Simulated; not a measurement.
**Charge state +1 of Y_Sc in MgSc2S4 (Fd-3m)**

Wanted: the geometry of Y_Sc at charge +1 in MgSc2S4 (Fd-3m), and the states that it brings. We take a cell of 56 host atoms with 1 Sc taken out and 1 Y put in.

Calculated with an electronic-structure code; plane-wave PAW DFT, PBEsol and LDA; relaxation and single points of a defect supercell at fixed charge in a uniform background.

Most raw output is cut from this account.

### Step 1. Starting point

The cell holds 56 atoms: 8 Mg, 15 Sc, 1 Y and 32 S. Its edges and angles: a = 10.581 Å, b = 10.581 Å, c = 10.581 Å, α = 90.0°, β = 90.0°, γ = 90.0°. It derives from MgSc2S4 (space group Fd-3m). Nearest the centre at fractional (0.625, 0.375, 0.375): Y23 at 0.00 Å, S31 at 2.56 Å, S51 at 2.56 Å, S41 at 2.56 Å, S40 at 2.56 Å, S47 at 2.56 Å, S55 at 2.56 Å, Sc13 at 3.74 Å. The cell carries charge +1.

Known beforehand: the electronic dielectric constant, 6.61, and the static one, 15.67, from a response run on this crystal (DFPT, PBEsol) at that run's own cell.

The cell's shortest repeat is 10.6 Å.

The run is spin-polarised, with the moment locked to 1 μB.

### Step 2. Geometry, PBEsol

Random displacements of about 0.05 Å break the site symmetry at the start, so that the relaxation can reach a distorted minimum if there is one. Forces are taken at one point at (¼, ¼, ¼). The cell holds 1 electron fewer than the neutral one, with a uniform background that keeps it neutral on the whole. The electron count is odd, so at least one spin is unpaired; this run locks the moment at 1 μB.

qp1_M1.relax/input.yaml reads:

```yaml
crystal:
  lattice:
    - [10.58071308, 0.0, 0.0]
    - [0.0, 10.58071308, 0.0]
    - [0.0, 0.0, 10.58071308]
  atoms:
    - { symbol: Mg, position: [0.0, 0.0, 0.0] }
    - { symbol: Mg, position: [0.0, 0.5, 0.5] }
    - { symbol: Mg, position: [0.5, 0.0, 0.5] }
    - { symbol: Mg, position: [0.5, 0.5, 0.0] }
    - { symbol: Mg, position: [0.25, 0.25, 0.25] }
    - { symbol: Mg, position: [0.25, 0.75, 0.75] }
    - { symbol: Mg, position: [0.75, 0.25, 0.75] }
    - { symbol: Mg, position: [0.75, 0.75, 0.25] }
[... 44 atom lines left out ...]
    - { symbol: S, position: [0.11691722, 0.38308278, 0.11691722] }
    - { symbol: S, position: [0.11691722, 0.88308278, 0.61691722] }
    - { symbol: S, position: [0.61691722, 0.38308278, 0.61691722] }
    - { symbol: S, position: [0.61691722, 0.88308278, 0.11691722] }
  supercell: [1, 1, 1]
  defects: [{ substitution: { at: 22, symbol: "Y" } }]
total_charge: 1
basis:
  ecutwfc: 420
  xc_grid: 2
hamiltonian:
  xc: pbesol
kpoints:
  mp_grid: { grid: [1, 1, 1], shift: [0.25, 0.25, 0.25] }
magnetization:
  spin_polarized: true
  initial_magnetization: 1
  spin_locking: { lock_magnetization: hard }
scf:
  occupations: { method: fixed }
  max_iter: 80
output:
  forces: true
  charged_corrections: { epsilon: 6.61, static_epsilon: 15.67 }
relax:
  f_tol: 0.02
  max_steps: 80
  random_displacement: { amplitude: 0.05, seed: 4173 }
checkpoint:
  write: "../qp1_M1.relax.run"
  compress: false
  write_wavefunctions: true
  write_every: 100000
```

Started as:

```console
dft run input.yaml --threads 4 --pin off --max-ram 7536MiB --backend cpu --events-out ev --progress --plain --runs-dir out
```

It took 2 min on 4 threads of Arm Neoverse V1, shared host; peak memory 3.5 GiB.

Step by step:

```csv
step,energy less that of the first step (eV),largest force component (eV/Å)
1,0.0000,1.5250
2,-0.5674,0.4800
3,-0.7402,0.0284
4,-0.7411,0.0094
```

The atoms that moved most (Å, from the sites as typed, ahead of the random displacement, the mean shift of all atoms taken out):

```csv
atom,dx,dy,dz,length
S41,-0.122,0.037,0.037,0.133
S31,0.122,-0.037,-0.037,0.132
S51,0.035,-0.120,-0.035,0.130
S55,-0.035,0.035,0.119,0.129
S47,0.035,-0.035,-0.119,0.129
S40,-0.035,0.119,0.035,0.128
Sc11,0.023,-0.034,-0.034,0.053
Sc12,-0.023,0.034,0.034,0.053
```

The largest force component ends at 0.0094 eV/Å, within the tolerance of 0.02 eV/Å. The energy fell by 0.74 eV, counted from the randomly displaced start.

Neighbours of Y23 at the end:

```csv
atom,distance (Å)
S51,2.684
S55,2.684
S47,2.684
S40,2.684
S31,2.687
S41,2.687
Sc19,3.787
Sc18,3.787
Sc13,3.787
Sc15,3.787
Sc11,3.789
Sc12,3.789
```

### Step 3. Single point

Defect states can disperse in a cell of this size, so the energy is taken again at a 2×2×2 shifted mesh, on the relaxed structure. This run also reports how far each state near the gap is spread, and the spin density at the nuclei.

The sampling is now a 2×2×2 shifted mesh.

qp1_M1.point/input.yaml reads:

```yaml
crystal:
  checkpoint: "../qp1_M1.relax.run"
  host: checkpoint
total_charge: 1
basis:
  ecutwfc: 420
  xc_grid: 2
hamiltonian:
  xc: pbesol
kpoints:
  mp_grid: { grid: [2, 2, 2], shift: [0.5, 0.5, 0.5] }
magnetization:
  spin_polarized: true
  initial_magnetization: 1
  spin_locking: { lock_magnetization: hard }
scf:
  occupations: { method: fermi_dirac, width: 0.01 }
  max_iter: 80
output:
  forces: true
  eigenvalues: true
  charged_corrections:
    epsilon: 6.61
    static_epsilon: 15.67
    defect_position: [0.625, 0.375, 0.375]
  eigenstates: { localisation: true }
  populations: true
  efg: {}
  band_densities: [{ bands: [v1, v1] }, { bands: [c1, c1] }]
  write_density: true
  write_potential: true
  volumetric_format: npy
checkpoint:
  read: "../qp1_M1.relax.run"
  write: "../qp1_M1.point.run"
  compress: false
  write_wavefunctions: false
  write_every: 100000
```

Run time: 3.8 min. Hardware: 4 threads; peak memory 6.2 GiB.

Under PBEsol at a 2×2×2 shifted mesh the largest force component on this structure is 0.03 eV/Å.

From eigenstates.tsv, first k-point; energies on the run's zero. The participation number counts the atoms that a state is spread over, of 56; bands count from 0.

```csv
spin,band,energy (eV),occupation,participation,largest share on,share
down,217,5.305,1.00,27.4,S40,0.05
down,218,5.322,1.00,24.5,S52,0.08
down,219,5.559,1.00,31.8,S29,0.04
down,220,5.587,1.00,31.1,S29,0.06
down,221,5.588,1.00,29.1,S31,0.07
down,222,5.861,0.69,36.9,S31,0.04
down,223,5.881,0.22,36.1,S31,0.04
down,224,7.867,0.00,37.8,Sc10,0.04
down,225,7.991,0.00,29.2,Sc24,0.06
down,226,8.001,0.00,29.0,Sc14,0.06
down,227,8.169,0.00,28.6,Sc19,0.06
up,218,5.297,1.00,25.0,S52,0.08
up,219,5.534,1.00,32.6,S29,0.05
up,220,5.556,1.00,31.0,S51,0.05
up,221,5.556,1.00,30.9,S47,0.05
up,222,5.835,1.00,36.9,S31,0.04
up,223,5.847,1.00,36.2,S31,0.04
up,224,7.863,0.00,37.9,Sc10,0.04
up,225,7.987,0.00,29.2,Sc24,0.06
up,226,7.996,0.00,29.0,Sc14,0.06
up,227,8.165,0.00,28.7,Sc19,0.06
up,228,8.169,0.00,31.0,Sc21,0.06
```

Löwdin populations of the atoms near the centre, and their excess over far atoms of the same element, which can also hold differences between inequivalent host sites (the log counts sites from 0):

```csv
atom,distance from the centre (Å),electrons,excess
Y23,0.01,10.365,-
S47,2.68,6.655,-0.019
S31,2.68,6.654,-0.020
S40,2.68,6.655,-0.019
S51,2.69,6.655,-0.019
S55,2.69,6.655,-0.019
S41,2.69,6.654,-0.020
Sc15,3.78,10.174,0.002
```

The atoms' spheres hold 0.72 of the 1 μB, none over 0.03 μB.

Isotropic hyperfine couplings from the contact spin densities (Fermi contact term with core polarisation, no dipolar part), the largest:

```csv
atom,isotope,distance from the centre (Å),contact spin density (e/Å³),A (MHz)
Sc22,45Sc,7.48,-0.0169,-2.7
Sc21,45Sc,7.47,-0.0169,-2.7
Sc24,45Sc,7.48,-0.0164,-2.7
Sc9,45Sc,6.48,-0.0155,-2.5
Sc10,45Sc,6.47,-0.0154,-2.5
Sc16,45Sc,6.48,-0.0154,-2.5
Sc20,45Sc,6.47,-0.0153,-2.5
Sc17,45Sc,6.48,-0.0153,-2.5
Sc14,45Sc,6.48,-0.0153,-2.5
Sc19,45Sc,3.79,-0.0152,-2.5
```

Spin density in the ac plane at fractional y = 0.375, through the centre, with atoms of Sc and Y and S within 0.45 Å of it.

Values in units of 1e-3 e/Å³, 13 rows by 16 columns, each cell a mean:
```
 0.1 -0.1 -0.1  0.0  1.8  4.9  2.5  0.6  0.1  0.1  0.1  0.0  1.1  5.6  4.6  1.5
 0.6 -0.4 -0.4  0.0  4.2  6.2  4.1  2.9  0.3  0.0  0.0  0.1  1.7  4.9  4.3  6.2
 0.2  0.0 -0.1  0.0  1.0  3.4  6.2  2.1  0.1  0.1  0.1  0.0  0.4  1.8  4.6  2.9
 0.9  4.7  4.1  0.9  0.0  0.2  0.4  0.1  1.1  3.3  2.0  0.5  0.0  0.1  0.3  0.1
 2.1  6.4  4.0  4.4  0.4 -0.5 -0.6  0.0  3.4  5.2  3.6  2.2  0.2  0.0  0.0  0.1
 0.6  2.3  5.6  3.6  0.3 -0.3 -0.3  0.0  1.3  4.2  6.5  2.2  0.1  0.0  0.0  0.0
 0.0  0.3  0.6  0.2  0.6  2.5  1.9  0.4  0.1  0.6  0.8  0.2  0.3  1.1  0.9  0.2
 0.3  0.0  0.0  0.2  2.7  6.0  4.5  3.3  0.2  0.3  0.0  0.0  2.3  6.8  3.4  2.0
 0.4  0.0  0.0  0.1  1.3  2.9  6.3  3.8  0.3  0.0  0.3  0.0  2.0  5.2  5.2  4.3
 0.1  0.6  0.5  0.1  0.1  0.6  1.1  0.4  0.1  0.7  0.7  0.2  0.2  1.4  2.6  1.0
 2.3  6.1  3.2  1.0  0.1  0.0  0.0  0.0  1.2  5.8  5.3  2.1  0.2 -0.2 -0.4  0.0
 3.0  4.8  5.7  3.6  0.3  0.0  0.0  0.1  1.2  3.9  3.9  5.0  0.5 -0.5 -0.6 -0.1
 0.5  2.9  5.3  1.6  0.1  0.2  0.2  0.0  0.2  1.4  3.2  1.7  0.1  0.3  0.2  0.0
```
Columns run along a (10.6 Å), rows up along c (10.6 Å). Atoms in or near the plane, at fractional coordinates: Sc at (0.37, 0.63), Sc at (0.88, 0.12), Sc at (0.12, 0.88), Y at (0.62, 0.38), S at (0.37, 0.87), S at (0.88, 0.36), S at (0.37, 0.39), S at (0.88, 0.88), S at (0.13, 0.64), S at (0.64, 0.12), S at (0.12, 0.12), S at (0.61, 0.63).

Valence density in the ac plane at fractional y = 0.375, through the centre, with atoms of Sc and Y and S within 0.45 Å of it. It is the smooth field of the valence electrons, not physical close to the nuclei.

Ten steps, logarithmic in the rise over the least value, from '_' (0.0 e/Å³) to '@' (7.1 e/Å³), each cell a mean:
```
::::--====--::..::----==----::............__..::--==++++==--
----**%%%%**--::--++++++++==--..____________..::==++++++++==
--++%%@@@@%%++--==**++==++++--..____________..--++++==++**++
--==##@@@@%%++--==++++++++++--..____________..--++**++++++==
::::==****==::::--++++++++==::..____________..::--==++++==--
..::::------::::::--====--::........::::........::::::::::..
..::==++++==--::::--==++==::..::--======--::..........______
::==++++++++++----++%%%%##++----==++++++++--::..____________
::==++++==++++====##@@@@@@**====++++==++++==::..__________..
::==++++++++++----**%%@@%%**--==++**++++++==::____________..
..--==++++==--::::--++**++--::::==++++++==--..____________..
....::::::::......::------::::::::--------....__............
........______..::==++++++--::::::--++++--::....::--------::
..____________..--++++++**++----==**####**==::--==++++++==--
::..__________::==++++--++++==--++%%%%%%%%++--==++++==++++==
::____________::--++++++++++----++##%%%%##++--==++++==++++==
..____________..::====++==--::::--++****++--::--==++++++==--
..................::::::::........::------::..::--======--::
..::--------::........________..::--======--::::::--==--::..
--==++++++++--::..____________..--++++**++==--::==##%%##++::
==++++==++++==::..__________..::==++++==++++==--**@@@@@@##==
==++++++++++==::..__________..::==++++++++++==--**%%@@@@##--
--==++++++++--::____________..::--==++++++==--::--**##**==::
::::--====--::..................::::------::....::------::::
```
Columns run along a (10.6 Å), rows up along c (10.6 Å). Atoms in or near the plane, at fractional coordinates: Sc at (0.37, 0.63), Sc at (0.88, 0.12), Sc at (0.12, 0.88), Y at (0.62, 0.38), S at (0.37, 0.87), S at (0.88, 0.36), S at (0.37, 0.39), S at (0.88, 0.88), S at (0.13, 0.64), S at (0.64, 0.12), S at (0.12, 0.12), S at (0.61, 0.63).

Electrostatic potential energy in the ac plane at fractional y = 0.375, through the centre, with atoms of Sc and Y and S within 0.45 Å of it. With pseudopotentials it is smooth inside the atoms' cores, unlike the true potential.

Ten even steps from '0' (-43 eV) to '9' (11 eV), each cell a mean:
```
988778899988899999999999987789
874224788643589999999999742358
861001688323269999999999623337
862002688423269999999999732248
986446899754689999999999876689
998888999988899999999999999999
998768999876789998788999999999
985223788521268974336899999999
973332687300047852323899999999
985223787410158862225899999999
998768998755678987568999999999
999999999988899998889999999999
999999999876789987667899998999
999999999632368862002689854579
999999998423258850000488523248
999999998632368851000588523248
999999999877799975335789853479
999999999999999998778999988899
999889999999999999888999877789
986446899999999997434798632368
862323799999999984232587400037
862323799999999984222688510047
986447999999999997556898754578
998889999999999999999999988889
```
Columns run along a (10.6 Å; values clipped at the 3rd and 97th percentile), rows up along c (10.6 Å). Atoms in or near the plane, at fractional coordinates: Sc at (0.37, 0.63), Sc at (0.88, 0.12), Sc at (0.12, 0.88), Y at (0.62, 0.38), S at (0.37, 0.87), S at (0.88, 0.36), S at (0.37, 0.39), S at (0.88, 0.88), S at (0.13, 0.64), S at (0.64, 0.12), S at (0.12, 0.12), S at (0.61, 0.63).

### Step 4. Levels and charges at this geometry, LDA

LDA on the same structure is run to see how far the result rests on the functional, though not on the errors that semilocal functionals share; the sampling changes too, to one point at (¼, ¼, ¼), so differences hold both changes. This run also reports how far each state near the gap is spread, and the spin density at the nuclei.

The sampling is now one point at (¼, ¼, ¼).

qp1_M1.lda/input.yaml reads:

```yaml
crystal:
  checkpoint: "../qp1_M1.relax.run"
  host: checkpoint
total_charge: 1
basis:
  ecutwfc: 420
  xc_grid: 2
hamiltonian:
  xc: lda
kpoints:
  mp_grid: { grid: [1, 1, 1], shift: [0.25, 0.25, 0.25] }
magnetization:
  spin_polarized: true
  initial_magnetization: 1
  spin_locking: { lock_magnetization: hard }
scf:
  occupations: { method: fermi_dirac, width: 0.01 }
  max_iter: 80
output:
  forces: true
  eigenvalues: true
  charged_corrections:
    epsilon: 6.61
    static_epsilon: 15.67
    defect_position: [0.625, 0.375, 0.375]
  eigenstates: { localisation: true }
  populations: true
  efg: {}
checkpoint:
  write: "../qp1_M1.lda.run"
  compress: false
  write_wavefunctions: false
  write_every: 100000
```

It took 79 s on 4 threads; peak memory 3.3 GiB.

Under LDA at one point at (¼, ¼, ¼) the largest force component on this structure is 0.06 eV/Å.

The atoms' spheres hold 0.71 of the 1 μB, none over 0.04 μB.

Contact couplings A = (2/3) μ0 ge μB gN μN ρs / (2S h), for each element's most abundant magnetic isotope:

```csv
atom,isotope,distance from the centre (Å),contact spin density (e/Å³),A (MHz)
Sc22,45Sc,7.48,-0.0175,-2.8
Sc21,45Sc,7.47,-0.0175,-2.8
Sc24,45Sc,7.48,-0.0161,-2.6
Sc16,45Sc,6.48,-0.0152,-2.4
Sc20,45Sc,6.47,-0.0152,-2.4
```

From the caveats of place-levels on the PBEsol run of this state at a 2×2×2 shifted mesh, each cut to its opening words:

- charge +1 (1 μB): it parts from the run at its places by a charge that spreads by about 5.1 Å along one vector (1.8 Å or more is wide), by its potential at epsilon 6.61, taken [...]
- charge +1 (1 μB): a band-filling correction moves a carrier to the host's band edge, which changes its energy by -0.180 eV

### Step 5. Summary of results

```yaml
charge: +1
total_moment: 1.00 μB, locked in the input
energy_gained_in_the_first_finished_relaxation_of_this_state_as_set_up: 0.74 eV, from the randomly displaced start
largest_displacement_from_the_ideal_sites_pbesol: 0.13 Å
neighbours_of_y23_pbesol: S 2.68, S 2.68, S 2.68, S 2.68, S 2.69, S 2.69 Å
move_of_y23_off_its_site: 0.00 Å
states_at_the_filling_edge_pbesol_2x2x2_shifted_mesh: filled in part
states_at_the_filling_edge_lda_one_point_at: filled in part
```

**Reading.** At charge +1 the cell relaxes by 0.74 eV from its start (a figure that depends in part on that start) in its first finished relaxation; after the last one (PBEsol) atoms stand up to 0.13 Å from the ideal sites. place-levels (PBEsol) holds charge +1 at 1 μB, and puts (+1/0) at 0.00 eV (with band filling) above the valence top, with a gap of 1.46 eV. The energy fell by 0.741 eV from the randomly displaced start; against the sites as typed, S41 ends farthest off, by 0.13 Å, once the mean shift is taken out. Against a neutral run at the same places, place-levels reads the difference in charge as wide (5.11 Å where it is widest against the cell, wide from 1.83 Å); the carrier so read can be that of either run. Under PBEsol at a 2×2×2 shifted mesh, some levels at the filling edge are filled in part, under a smearing of 0.01 eV. Under PBEsol at a 2×2×2 shifted mesh, the place-levels run that reads this state adds a band-filling term of -0.18 eV, which it does where it finds carriers beyond a band edge of the host. Under PBEsol the spin or a carrier reads as spread out; as far as it is, those hyperfine couplings shrink as the cell grows and aren't those of a centre alone. Under LDA at one point at (¼, ¼, ¼), some levels at the filling edge are filled in part, under a smearing of 0.01 eV. Under LDA at one point at (¼, ¼, ¼), the place-levels run that reads this state adds a band-filling term of -0.18 eV, which it does where it finds carriers beyond a band edge of the host. What this leaves open (PBEsol results): PBEsol makes the gap too small and tends to spread out bound carriers.

[Logs are printed without paths, hosts, clocks, repeated set-up lines and the standing remarks that a program may print on its own settings, such as how far it seeks lower states.]

[Hosts, paths, dates, database ids (printed as entryN), source tags and the programs' standing remarks are cut or masked in the printed files.]

[A defect's name tells the site on which it was built; relaxed atoms can leave that site.]

[For some hosts the program warned that the k-mesh of the response run may be too coarse for force constants and the static dielectric constant; such warnings are not shown here.]
